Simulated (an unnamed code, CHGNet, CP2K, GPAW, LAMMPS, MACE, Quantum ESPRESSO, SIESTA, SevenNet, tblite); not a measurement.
**Water on Al(111) at 330 K (96 atoms): other programs against plane waves**

One geometry of water on Al(111) at 330 K (96 atoms) is solved by several programs and methods. How far do their forces lie from a plane-wave PBE run?

Results are calculated, not measured.

### 1. The cell

The cell holds 96 atoms (36 Al, 20 O and 40 H), with edges of 8.59, 9.92 and 23.02 Å. Recipe: 20 H2O placed at random, at 0.997 g/cm³, on a fixed slab of Al(111), 3 layers of 3 x 4 atoms, a = 4.05 Å, under 10 Å of vacuum; overlaps pushed apart, then 10 ps at 400 K with 12-6 metals of Heinz, Vaia, Farmer and Naik (J. Phys. Chem. C 112, 17281 (2008)); SPC/E water (Berendsen, Grigera and Straatsma, J. Phys. Chem. 91, 6269 (1987)). Snapshot after 20 ps at 330 K and fixed volume.

### 2. The reference input

Quantum ESPRESSO 7.5: Kohn-Sham DFT, PBE, SSSP efficiency 1.3.0 pseudopotentials, plane waves. Its input, pw.in:

```
&control
  calculation = 'scf'
  pseudo_dir = './pseudo'
  outdir = './tmp'
  disk_io = 'none'
  tprnfor = .true.
/
&system
  ibrav = 0
  nat = 96
  ntyp = 3
  ecutwfc = 60
  ecutrho = 480
  nosym = .true.
  occupations = 'smearing'
  smearing = 'fd'
  degauss = 0.003675
/
&electrons
  conv_thr = 4.8e-07
  electron_maxstep = 100
  mixing_beta = 0.2
  mixing_mode = 'local-TF'
  diagonalization = 'david'
/
ATOMIC_SPECIES
Al 26.982 Al.upf
O 15.999 O.upf
H 1.008 H.upf
CELL_PARAMETERS angstrom
8.59135 0.00000 0.00000
0.00000 9.92043 0.00000
0.00000 0.00000 23.01741
ATOMIC_POSITIONS crystal
Al 0.16667 0.08333 0.00000
Al 0.50000 0.08333 0.00000
Al 0.83334 0.08333 0.00000
Al 0.00000 0.33333 0.00000
[... 90 atom lines left out ...]
H 0.04059 0.88878 0.48881
H 0.14714 0.02412 0.49581
K_POINTS gamma
```

```console
$ OMP_NUM_THREADS=1 mpirun -np 4 pw.x -in pw.in > output.txt
```

Wall time 16 min (4 MPI ranks of Arm Neoverse N1, shared host); peak memory 6.7 GiB.

It converged with an r.m.s. force component of 0.42 eV/Å.

### 3. The other programs

- CHGNet: machine-learned potential, published weights.
- CP2K 2026.2: Gaussian basis with GTH pseudopotentials and a plane-wave density; labels give functional, basis (MOLOPT sets; SR short-range, UZH the newer set with its own potentials), grid cutoff/relative cutoff and solver (OT: orbital transformation; TRS4, TC2, SIGN: linear-scaling purification with its sparsity filter), or its built-in tight binding.
- GPAW 26.7.0: PAW with atomic orbitals (LCAO), plane waves or a real-space grid of spacing h.
- MACE: machine-learned potential, published weights.
- SevenNet: machine-learned potential, published weights.
- tblite 0.8.0: extended tight binding, driven from Python.

All use the same cell and atoms, and the electronic-structure runs the same k-mesh.

### 4. All runs compared

Differences are against the reference: forces as r.m.s. over components, share as that over the reference's r.m.s. force, slope as the fitted ratio of a run's forces to the reference's.

| run | Δ force, r.m.s. (meV/Å) | share (%) | slope | cores | CPU time | memory (GiB) |
| --- | --- | --- | --- | --- | --- | --- |
| reference | - | - | - | 4 | 64 min | 6.7 |
| CHGNet 0.3.0 potential | 185 | 43.8 | 0.682 | 1 | - | - |
| CP2K PBE, DZVP-UZH, 210/50 Ry, diagonalisation (coarse) | 118 | 27.9 | 0.907 | 2 | - | - |
| CP2K PBE, DZVP-UZH, 600/50 Ry, diagonalisation | 95.9 | 22.7 | 0.890 | 2 | - | - |
| CP2K PBE, TZV2P-MOLOPT (SR for Al), 600/50 Ry, diagonalisation | 23.5 | 5.56 | 0.996 | 2 | - | - |
| CP2K r2SCAN, SCAN potentials, DZVP-UZH(SCAN), 600/50 Ry, diagonalisation | 149 | 35.3 | 1.232 | 2 | - | - |
| GPAW PBE, LCAO dzp, h 0.18 Å | 321 | 76.0 | 0.570 | 1 | - | - |
| GPAW PBE, LCAO dzp, h 0.18 Å, other mixer settings | 321 | 75.9 | 0.570 | 2 | - | - |
| GPAW PBE, LCAO sz(dzp), h 0.18 Å (coarse) | 2216 | 525 | -2.142 | 1 | - | - |
| GPAW PBE, LCAO szp(dzp), h 0.18 Å (coarse) | 1281 | 303 | -0.660 | 1 | - | - |
| GPAW PBE, grid h 0.2 Å | 20.0 | 4.74 | 0.993 | 4 | - | - |
| MACE MP-0b2 small potential | 200 | 47.4 | 0.727 | 1 | - | - |
| SevenNet l3i5 potential | 186 | 44.0 | 0.762 | 1 | - | - |
| tblite GFN1-xTB | 373 | 88.4 | 0.856 | 1 | - | - |

Rows marked coarse were listed beforehand as settings not expected to be converged; some can still land near the reference.

Runs without a result: SIESTA PBE, DZP, shift 0.01 Ry, mesh 500 Ry (cut off at its time limit); SIESTA PBE, TZP, shift 0.01 Ry, mesh 500 Ry (cut off at its time limit); SIESTA LDA, DZP, shift 0.01 Ry, mesh 500 Ry (cut off at its time limit).

CPU time is summed over cores on shared hosts, so it is rough.

### 5. What came out

Forces lie from 4.7 % (GPAW PBE, grid h 0.2 Å) to 525 % (GPAW PBE, LCAO sz(dzp), h 0.18 Å, coarse) of the reference's r.m.s. force of 0.42 eV/Å away from it. Other PBE runs on plane waves or a grid: GPAW PBE, grid h 0.2 Å 4.7 % of the r.m.s. force; the reference has errors of its own, so differences under a few per cent don't tell which side is nearer the exact PBE result. The PBE runs in local orbitals, coarse settings apart, differ by 5.6 % (CP2K PBE, TZV2P-MOLOPT (SR for Al), 600/50 Ry, diagonalisation) to 76 % (GPAW PBE, LCAO dzp, h 0.18 Å); basis, grid and potentials can all enter. Tight binding differs by 88 % (tblite GFN1-xTB); it is another model, with fitted parameters of its own, and the xTB methods hold dispersion.

Machine-learned potentials differ by 44 % (CHGNet 0.3.0 potential) to 47 % (MACE MP-0b2 small potential); they were trained on other programs' data. The reference samples few k-points for this cell, and its sampling error, which other DFT runs on the same mesh share, can be part of so large a difference. Among those trained on PBE data the slope goes as low as 0.68. Rows with another functional or a dispersion term differ by 35 % (CP2K r2SCAN, SCAN potentials, DZVP-UZH(SCAN), 600/50 Ry, diagonalisation), which mixes the change of model with differences of basis and potentials, some of them made for another functional. Runs with settings chosen to be coarse differ by 28 % (CP2K PBE, DZVP-UZH, 210/50 Ry, diagonalisation) to 525 % (GPAW PBE, LCAO sz(dzp), h 0.18 Å), their programs' other errors included. CP2K PBE, DZVP-UZH, 600/50 Ry, diagonalisation softens the forces by a factor of 0.89 while following their directions (correlation 0.976); the slopes of the 4 CP2K runs lie between 0.89 and 1.23. In CP2K PBE, DZVP-UZH, 600/50 Ry, diagonalisation the difference has nearly one length on every H (0.19 eV/Å) and points along its bond, outwards: this method prefers longer bonds, and stiff bonds to hydrogen turn a small shift into a large force. From CP2K PBE, DZVP-UZH, 210/50 Ry, diagonalisation to the finer CP2K PBE, DZVP-UZH, 600/50 Ry, diagonalisation the share falls from 28 to 23 %.

Caveats: Periodic xTB results under one method name differ between programs and library versions. With short bonds to hydrogen, sets of potentials differ among themselves by several per cent in forces even at converged cutoffs, so the reference isn't exact here either. Machine-learned potentials mimic data converged in k, so the reference's own k-point error enters their differences. The network of contacts between molecules at the start is that of the classical potential that made the cell, and needn't be the one that DFT or experiment would give. The reference's PBE has no dispersion term, which matters for the binding between molecules or layers. The electronic-structure runs sample only Γ, in a cell whose shortest periodic width is 9 Å. The slab repeats along its normal with no dipole correction. Where levels are smeared, the DFT runs use Fermi–Dirac occupations at 580 K (0.05 eV), and energies are free energies. The reference's cutoffs and mesh weren't converged further here.

[Logs are printed without paths, hosts, clocks, repeated set-up lines and the standing remarks that a program may print on its own settings, such as how far it seeks lower states.]

[Hosts, paths, dates, database ids (printed as entryN), source tags and the programs' standing remarks are cut or masked in the printed files.]

[Cells were taken only where this reference lay near another plane-wave run.]
